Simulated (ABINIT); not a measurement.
# AgCl (Pm-3m): one start, several treatments of the self-energy

Wanted: the gap of AgCl (Pm-3m) under several approximations, with cost.

Calculated with ABINIT 10.8.3; LDA and many-body steps on it, plane waves.

### Step 1. Set-up

Symmetry: Pm-3m, No. 221, cubic system. Conventional cell: a = 3.434 Å, b = 3.434 Å, c = 3.434 Å, α = 90.00°, β = 90.00°, γ = 90.00°. Nearest to Ag lie 8 Cl at 2.97 Å. Nearest to Cl lie 8 Ag at 2.97 Å. Farther neighbours and most contacts between anions are not listed.

The cell and positions are those that the Materials Project relaxed with its own functionals (PBE, PBE+U or r2SCAN), kept fixed. This is not the form that AgCl usually takes at ambient conditions.

### Step 2. Empty states on the mesh, 4×4×4 mesh, 141 bands

This step: ABINIT 10.8.3; DFT, LDA, plane waves, norm-conserving pseudopotentials.

The sums over transitions need many empty states on a uniform mesh; this step solves for them.

run.abi reads:

```
acell 3*1.0 Angstrom
rprim 
  3.433973000000 0.000000000000 0.000000000000
  0.000000000000 3.433973000000 0.000000000000
  0.000000000000 0.000000000000 3.433973000000
ntypat 2
znucl 47 17
natom 2
typat 1 2
xred 
  0.000000000000 0.000000000000 0.000000000000
  0.500000000000 0.500000000000 0.500000000000
pp_dirpath "pseudos"
pseudos "Ag.upf, Cl.upf"
ecut 39
ngkpt 4 4 4
nshiftk 1
shiftk 0 0 0
kptopt 1
chksymbreak 0
irdden 1
istwfk *1
nband 141
prtvol 0
optdriver 6
gwr_task "HDIAGO"
paral_kgb 0
occopt 1
indata_prefix "in"
outdata_prefix "out"
tmpdata_prefix "tmp"
```

Started as:

```
> OMP_NUM_THREADS=1 mpirun -n 4 abinit run.abi > log
```

The log of the run:

```text
.Version 10.8.3 of ABINIT. v10.8.2 released Aug 2026.

 Symmetries : space group Pm -3 m (#221); Bravais cP (primitive cubic)
[... echo of the input left out ...]
== DATASET  1 ==================================================================
-   mpi_nproc: 4, omp_nthreads: 1 (-1 if OMP is not activated)

--- !DatasetInfo
iteration_state: {dtset: 1, }
dimensions: {natom: 2, nkpt: 10, mband: 141, nsppol: 1, nspinor: 1, nspden: 1, mpw: 3197, }
cutoff_energies: {ecut:  39.0, pawecutdg:  -1.0, }
[...]
Indirect band gap semiconductor
 Fundamental gap:     0.273 (eV)
   VBM:     4.514 (eV) at k: [ 5.0000E-01,  0.0000E+00,  0.0000E+00]
   CBM:     4.787 (eV) at k: [ 0.0000E+00,  0.0000E+00,  0.0000E+00]
 Direct gap:         1.787 (eV) at k: [ 0.0000E+00,  0.0000E+00,  0.0000E+00]

== END DATASET(S) ==============================================================
================================================================================

 -outvars: echo values of variables after computation  --------
           etotal      0.0000000000E+00
            nband         141
             nkpt          10
          spgroup         221
 [... the other variables as echoed above ...]

 Calculation completed.
```

Run time: 66 s. Hardware: 4 MPI ranks of Arm Neoverse V2, shared host; peak memory 2.4 GiB; 4.4 min of CPU time.

This step gave:

```
gap                                                           : 0.2732 eV
k of the valence top                                          : 0.5, 0, 0
k of the conduction bottom                                    : 0, 0, 0
least direct gap                                              : 1.787 eV
k points computed                                             : 10
lowest point of the top converged band, above the valence top : 106.5459 eV
```

On this mesh the gap is 0.273 eV.

The density comes from a self-consistent run that is not shown.

### Step 3. Screening, 4×4×4 mesh, 62 bands, screening to 141.5 eV

The RPA dielectric matrix is built and inverted for each q.

This step: RPA screening on LDA, plane waves, norm-conserving pseudopotentials.

Edit run.abi of step 2 so:

```diff
@@ -20,10 +20,11 @@
 chksymbreak 0
-irdden 1
 istwfk *1
-nband 141
-prtvol 0
-optdriver 6
-gwr_task "HDIAGO"
-paral_kgb 0
 occopt 1
+irdwfk 1
+optdriver 3
+nband 62
+ecuteps 5.2
+inclvkb 2
+awtr 1
+symchi 1
 indata_prefix "in"
```

The log of the run:

```text
.Version 10.8.3 of ABINIT. v10.8.2 released Aug 2026.

 Symmetries : space group Pm -3 m (#221); Bravais cP (primitive cubic)
[... echo of the input left out ...]
== DATASET  1 ==================================================================
-   mpi_nproc: 4, omp_nthreads: 1 (-1 if OMP is not activated)

--- !DatasetInfo
iteration_state: {dtset: 1, }
dimensions: {natom: 2, nkpt: 10, mband: 62, nsppol: 1, nspinor: 1, nspden: 1, mpw: 3197, }
cutoff_energies: {ecut:  39.0, pawecutdg:  -1.0, }
electrons: {nelect:   2.60000000E+01, charge:   0.00000000E+00, occopt:   1.00000000E+00, tsmear:   1.00000000E-02, }

 SCREENING: Calculation of the susceptibility and dielectric matrices

 Based on a program developped by R.W. Godby, V. Olevano, G. Onida, and L. Reining.
 Incorporated in ABINIT by V. Olevano, G.-M. Rignanese, and M. Torrent.
.Using double precision arithmetic ; gwpc =  8

[... cell and pseudopotentials left out ...]
--------------------------------------------------------------------------------

 ==== K-mesh for the wavefunctions ====
 Number of points in the irreducible wedge :    10
[... list of points left out ...]
 Together with 48 symmetry operations and time-reversal symmetry
 yields    64 points in the full Brillouin Zone.

 ==== Q-mesh for the screening function ====
 Number of points in the irreducible wedge :    10
[... list of points left out ...]
 Together with 48 symmetry operations and time-reversal symmetry
 yields    64 points in the full Brillouin Zone.

 setmesh: FFT mesh size selected  =    25x   25x   25
          total number of points  =        15625

 vcoul_init : cutoff-mode = AUXILIARY_FUNCTION
 q-points for optical limit:   1
     1)      0.000010    0.000020    0.000030

- screening: taking advantage of time-reversal symmetry
- Maximum band index for partially occupied states nbvw = 13
- Remaining bands to be divided among processors   nbcw = 49
- Number of bands treated by each node ~12

 Number of electrons calculated from density =   26.0000; Expected =   26.0000
 average of density, n =  0.095145
 r_s =    1.3589
 omega_plasma =   29.7542 [eV]

 calculating chi0 at frequencies [eV] :
  1    0.000000E+00    0.000000E+00
  2    0.000000E+00    2.975423E+01

--------------------------------------------------------------------------------
  q-point number  1        q = ( 0.000000, 0.000000, 0.000000) [r.l.u.]
--------------------------------------------------------------------------------
[... chi0 elements left out ...]
 For q-point:  0.000010 0.000020 0.000030
  dielectric constant =   8.3489
  dielectric constant without local fields =   8.8009

  Average fulfillment of the sum rule on Im[epsilon] for q-point    1 :     48.36  [%]
[... wings left out ...]
  q-point number  2        q = ( 0.250000, 0.000000, 0.000000) [r.l.u.]
--------------------------------------------------------------------------------
[... chi0 elements left out ...]
  Average fulfillment of the sum rule on Im[epsilon] for q-point    2 :     65.41  [%]

 [... 8 further q-points ...]
```

Wall time 13 s (4 MPI ranks); peak memory 0.61 GiB; 52 s of CPU time.

Numbers from this step:

| Item | Value |
| --- | --- |
| ε∞ with local fields, on this mesh, along the program's q direction | 8.349 |
| the same without local fields | 8.801 |
| plasma frequency | 29.75 eV |
| plane waves in the screening matrix | 171 |

Local fields lower ε∞ by 5 %. On a Γ-centred mesh this coarse the value itself is usually too large, while a short band sum pulls it down.

### Step 4. G0W0, Godby-Needs plasmon pole

The self-energy is evaluated for the states that the input lists, and the levels follow from it, in one-shot runs by the linearised quasiparticle equation.

This step: G0W0 on LDA, plane waves, norm-conserving pseudopotentials.

Edit run.abi of step 3 so:

```diff
@@ -23,8 +23,17 @@
 irdwfk 1
-optdriver 3
+optdriver 4
 nband 62
+gwcalctyp 0
+ecutsigx 39
+symsigma 1
+nkptgw 2
+kptgw 
+  0.5000000000 0.0000000000 0.0000000000
+  0.0000000000 0.0000000000 0.0000000000
+bdgw 
+  12 15
+  11 16
 ecuteps 5.2
-inclvkb 2
-awtr 1
-symchi 1
+irdscr 1
+ppmodel 1
 indata_prefix "in"
```

The log of the run:

```text
.Version 10.8.3 of ABINIT. v10.8.2 released Aug 2026.

 Symmetries : space group Pm -3 m (#221); Bravais cP (primitive cubic)
[... echo of the input left out ...]
== DATASET  1 ==================================================================
-   mpi_nproc: 4, omp_nthreads: 1 (-1 if OMP is not activated)

--- !DatasetInfo
iteration_state: {dtset: 1, }
dimensions: {natom: 2, nkpt: 10, mband: 62, nsppol: 1, nspinor: 1, nspden: 1, mpw: 3197, }
cutoff_energies: {ecut:  39.0, pawecutdg:  -1.0, }
electrons: {nelect:   2.60000000E+01, charge:   0.00000000E+00, occopt:   1.00000000E+00, tsmear:   1.00000000E-02, }

 SIGMA: Calculation of the GW corrections

 Based on a program developped by R.W. Godby, V. Olevano, G. Onida, and L. Reining.
 Incorporated in ABINIT by V. Olevano, G.-M. Rignanese, and M. Torrent.
.Using double precision arithmetic ; gwpc =  8

[... cell and pseudopotentials left out ...]
--------------------------------------------------------------------------------

 ==== K-mesh for the wavefunctions ====
 Number of points in the irreducible wedge :    10
[... list of points left out ...]
 Together with 48 symmetry operations and time-reversal symmetry
 yields    64 points in the full Brillouin Zone.

 ==== Q-mesh for screening function ====
 Number of points in the irreducible wedge :    10
[... list of points left out ...]
 Together with 48 symmetry operations and time-reversal symmetry
 yields    64 points in the full Brillouin Zone.

 vcoul_init : cutoff-mode = AUXILIARY_FUNCTION
 q-points for optical limit:   1
     1)      0.000010    0.000020    0.000030
 setmesh: FFT mesh size selected  =    40x   40x   40
          total number of points  =        64000

 Number of electrons calculated from density =   26.0000; Expected =   26.0000
 average of density, n =  0.095145
 r_s =    1.3589
 omega_plasma =   29.7542 [eV]

 === KS Band Gaps ===
  >>>> For spin  1
   Minimum direct gap =   1.7872 [eV], located at k-point      :   0.0000  0.0000  0.0000
   Fundamental gap    =   0.2732 [eV], Top of valence bands at :   0.5000  0.0000  0.0000
                                       Bottom of conduction at :   0.0000  0.0000  0.0000
 SIGMA fundamental parameters:
 PLASMON POLE MODEL  1
 number of plane-waves for SigmaX                 3191
 number of plane-waves for SigmaC and W            171
 number of plane-waves for wavefunctions          3191
 number of bands                                    62
 number of independent spin polarizations            1
 number of spinorial components                      1
 number of k-points in IBZ                          10
 number of q-points in IBZ                          10
 number of symmetry operations                      48
 number of k-points in BZ                           64
 number of q-points in BZ                           64
 number of frequencies for dSigma/dE                 9
 frequency step for dSigma/dE [eV]                0.25
 number of omega for Sigma on real axis              0
 max omega for Sigma on real axis  [eV]           0.00
 zcut for avoiding poles [eV]                     0.10

 EPSILON^-1 parameters (SCR file):
 dimension of the eps^-1 matrix on file            171
 dimension of the eps^-1 matrix used               171
 number of plane-waves for wavefunctions          3191
 number of bands                                    62
 number of q-points in IBZ                          10
 number of frequencies                               2
 number of real frequencies                          1
 number of imag frequencies                          1

 matrix elements of self-energy operator (all in [eV])

 Perturbative Calculation

--- !SelfEnergy_ee
iteration_state: {dtset: 1, }
kpoint     : [   0.500,    0.000,    0.000, ]
spin       : 1
KS_gap     :    4.617
QP_gap     :    5.981
Delta_QP_KS:    1.364
data: !SigmaeeData |
     Band     E0 <VxcDFT>   SigX SigC(E0)      Z dSigC/dE  Sig(E)    E-E0       E
       12   4.514 -18.976 -23.695   3.866   0.787  -0.271 -19.647  -0.671   3.844
       13   4.514 -18.976 -23.695   3.866   0.787  -0.271 -19.647  -0.671   3.844
       14   9.131 -10.713  -5.763  -4.107   0.822  -0.216 -10.019   0.694   9.824
       15   9.796 -14.024  -8.174  -4.628   0.797  -0.255 -13.051   0.973  10.769

--- !SelfEnergy_ee
iteration_state: {dtset: 1, }
kpoint     : [   0.000,    0.000,    0.000, ]
spin       : 1
KS_gap     :    1.787
QP_gap     :    3.291
Delta_QP_KS:    1.504
data: !SigmaeeData |
     Band     E0 <VxcDFT>   SigX SigC(E0)      Z dSigC/dE  Sig(E)    E-E0       E
       11   3.000 -14.227 -18.416   3.239   0.783  -0.278 -14.971  -0.744   2.257
       12   3.000 -14.227 -18.416   3.239   0.783  -0.278 -14.971  -0.744   2.257
       13   3.000 -14.227 -18.416   3.239   0.783  -0.278 -14.971  -0.744   2.257
       14   4.787 -11.879  -7.280  -3.670   0.819  -0.221 -11.119   0.760   5.548
       15  13.687 -12.371  -7.117  -4.190   0.817  -0.224 -11.502   0.869  14.556
       16  13.687 -12.371  -7.117  -4.190   0.817  -0.224 -11.502   0.869  14.556

== END DATASET(S) ==============================================================
================================================================================

 -outvars: echo values of variables after computation  --------
           etotal      0.0000000000E+00
            nband          62
             nkpt          10
          spgroup         221
 [... the other variables as echoed above ...]

 Calculation completed.
```

The job ended after 5 s (4 MPI ranks; peak memory 0.66 GiB; 20 s of CPU time).

Numbers from this step:

- G0W0 gap on the points computed: 1.704 eV
- starting gap on the mesh: 0.2732 eV
- k of the valence top: 0.5, 0, 0
- k of the conduction bottom: 0, 0, 0
- Z at the valence top: 0.787
- Z at the conduction bottom: 0.819
- least direct G0W0 gap on the computed points: 3.291 eV

The gap on the mesh goes from 0.27 eV to 1.70 eV, a correction of +1.43 eV.

### Step 5. G0W0, Hybertsen-Louie plasmon pole

Edit run.abi of step 4 so:

```diff
@@ -37,3 +37,3 @@
 irdscr 1
-ppmodel 1
+ppmodel 2
 indata_prefix "in"
```

The log of the run:

```text
.Version 10.8.3 of ABINIT. v10.8.2 released Aug 2026.

 Symmetries : space group Pm -3 m (#221); Bravais cP (primitive cubic)
[... echo of the input left out ...]
== DATASET  1 ==================================================================
-   mpi_nproc: 4, omp_nthreads: 1 (-1 if OMP is not activated)

--- !DatasetInfo
iteration_state: {dtset: 1, }
dimensions: {natom: 2, nkpt: 10, mband: 62, nsppol: 1, nspinor: 1, nspden: 1, mpw: 3197, }
cutoff_energies: {ecut:  39.0, pawecutdg:  -1.0, }
electrons: {nelect:   2.60000000E+01, charge:   0.00000000E+00, occopt:   1.00000000E+00, tsmear:   1.00000000E-02, }

 SIGMA: Calculation of the GW corrections

 Based on a program developped by R.W. Godby, V. Olevano, G. Onida, and L. Reining.
 Incorporated in ABINIT by V. Olevano, G.-M. Rignanese, and M. Torrent.
.Using double precision arithmetic ; gwpc =  8

[... cell and pseudopotentials left out ...]
--------------------------------------------------------------------------------

 ==== K-mesh for the wavefunctions ====
 Number of points in the irreducible wedge :    10
[... list of points left out ...]
 Together with 48 symmetry operations and time-reversal symmetry
 yields    64 points in the full Brillouin Zone.

 ==== Q-mesh for screening function ====
 Number of points in the irreducible wedge :    10
[... list of points left out ...]
 Together with 48 symmetry operations and time-reversal symmetry
 yields    64 points in the full Brillouin Zone.

 vcoul_init : cutoff-mode = AUXILIARY_FUNCTION
 q-points for optical limit:   1
     1)      0.000010    0.000020    0.000030
 setmesh: FFT mesh size selected  =    40x   40x   40
          total number of points  =        64000

 Number of electrons calculated from density =   26.0000; Expected =   26.0000
[...]
number of omega for Sigma on real axis              0
 max omega for Sigma on real axis  [eV]           0.00
 zcut for avoiding poles [eV]                     0.10

 EPSILON^-1 parameters (SCR file):
 dimension of the eps^-1 matrix on file            171
 dimension of the eps^-1 matrix used               171
 number of plane-waves for wavefunctions          3191
 number of bands                                    62
 number of q-points in IBZ                          10
 number of frequencies                               2
 number of real frequencies                          1
 number of imag frequencies                          1

 matrix elements of self-energy operator (all in [eV])

 Perturbative Calculation

--- !SelfEnergy_ee
iteration_state: {dtset: 1, }
kpoint     : [   0.500,    0.000,    0.000, ]
spin       : 1
KS_gap     :    4.617
QP_gap     :    5.963
Delta_QP_KS:    1.347
data: !SigmaeeData |
     Band     E0 <VxcDFT>   SigX SigC(E0)      Z dSigC/dE  Sig(E)    E-E0       E
       12   4.514 -18.976 -23.695   3.649   0.848  -0.179 -19.883  -0.907   3.608
       13   4.514 -18.976 -23.695   3.649   0.848  -0.179 -19.883  -0.907   3.608
       14   9.131 -10.713  -5.763  -4.444   0.869  -0.151 -10.273   0.440   9.571
[...]
--- !SelfEnergy_ee
iteration_state: {dtset: 1, }
kpoint     : [   0.000,    0.000,    0.000, ]
spin       : 1
KS_gap     :    1.787
QP_gap     :    3.386
Delta_QP_KS:    1.598
data: !SigmaeeData |
     Band     E0 <VxcDFT>   SigX SigC(E0)      Z dSigC/dE  Sig(E)    E-E0       E
[...]
15  13.687 -12.371  -7.117  -4.335   0.868  -0.152 -11.573   0.798  14.485
       16  13.687 -12.371  -7.117  -4.335   0.868  -0.152 -11.573   0.798  14.485

== END DATASET(S) ==============================================================
================================================================================

 -outvars: echo values of variables after computation  --------
           etotal      0.0000000000E+00
            nband          62
             nkpt          10
          spgroup         221
 [... the other variables as echoed above ...]

 Calculation completed.
```

The job ended after 4.9 s (4 MPI ranks; peak memory 0.65 GiB).

Numbers from this step:

```
G0W0 gap on the points computed              : 1.571 eV
starting gap on the mesh                     : 0.2732 eV
k of the valence top                         : 0.5, 0, 0
k of the conduction bottom                   : 0, 0, 0
Z at the valence top                         : 0.848
Z at the conduction bottom                   : 0.865
least direct G0W0 gap on the computed points : 3.386 eV
```

Against G0W0 in ABINIT (4×4×4 mesh, 62 bands, screening to 141.5 eV, Godby-Needs plasmon pole), the gap moves by −0.133 eV.

### Step 6. G0W0, Engel-Farid plasmon pole

Edit run.abi of step 5 so:

```diff
@@ -37,3 +37,3 @@
 irdscr 1
-ppmodel 2
+ppmodel 4
 indata_prefix "in"
```

The log of the run:

```text
.Version 10.8.3 of ABINIT. v10.8.2 released Aug 2026.

 Symmetries : space group Pm -3 m (#221); Bravais cP (primitive cubic)
[... echo of the input left out ...]
== DATASET  1 ==================================================================
-   mpi_nproc: 4, omp_nthreads: 1 (-1 if OMP is not activated)

--- !DatasetInfo
iteration_state: {dtset: 1, }
dimensions: {natom: 2, nkpt: 10, mband: 62, nsppol: 1, nspinor: 1, nspden: 1, mpw: 3197, }
cutoff_energies: {ecut:  39.0, pawecutdg:  -1.0, }
[...]
Band     E0 <VxcDFT>   SigX SigC(E0)      Z dSigC/dE  Sig(E)    E-E0       E
[...]
15  13.687 -12.371  -7.117  -4.215   0.826  -0.210 -11.513   0.858  14.545
       16  13.687 -12.371  -7.117  -4.215   0.826  -0.210 -11.513   0.858  14.545

== END DATASET(S) ==============================================================
================================================================================

 -outvars: echo values of variables after computation  --------
           etotal      0.0000000000E+00
            nband          62
             nkpt          10
          spgroup         221
 [... the other variables as echoed above ...]

 Calculation completed.
```

Elapsed: 3.6 s, on 4 MPI ranks; peak memory 0.64 GiB.

This step gave:

```yaml
g0w0_gap_on_the_points_computed: 1.578 eV
starting_gap_on_the_mesh: 0.2732 eV
k_of_the_valence_top: 0.5, 0, 0
k_of_the_conduction_bottom: 0, 0, 0
least_direct_g0w0_gap_on_the_computed_points: 3.234 eV
```

Against G0W0 in ABINIT (4×4×4 mesh, 62 bands, screening to 141.5 eV, Godby-Needs plasmon pole), the gap moves by −0.126 eV.

(Continued in part 2 of 2.)

[Paths, hosts, dates, memory and timing lines, banners, echoed tables and standing remarks are left out of the program output.]

[Logs are printed without paths, hosts, clocks, repeated set-up lines and the standing remarks that a program may print on its own settings, such as how far it seeks lower states.]

[Runs of the session that timed out or met a known fault of the program may be left out.]

[Hosts, paths, dates, database ids (printed as entryN), source tags and the programs' standing remarks are cut or masked in the printed files.]

[G0W0 gaps are taken among the corrected bands and points alone; a level outside them can change the order at an edge.]

[Where the unnamed code stands beside ABINIT at settings called matched, ABINIT's density can come from a denser mesh and the files from another edition; pairs whose starting gaps differed by over 0.03 eV were left out, so agreement reads better than it is.]
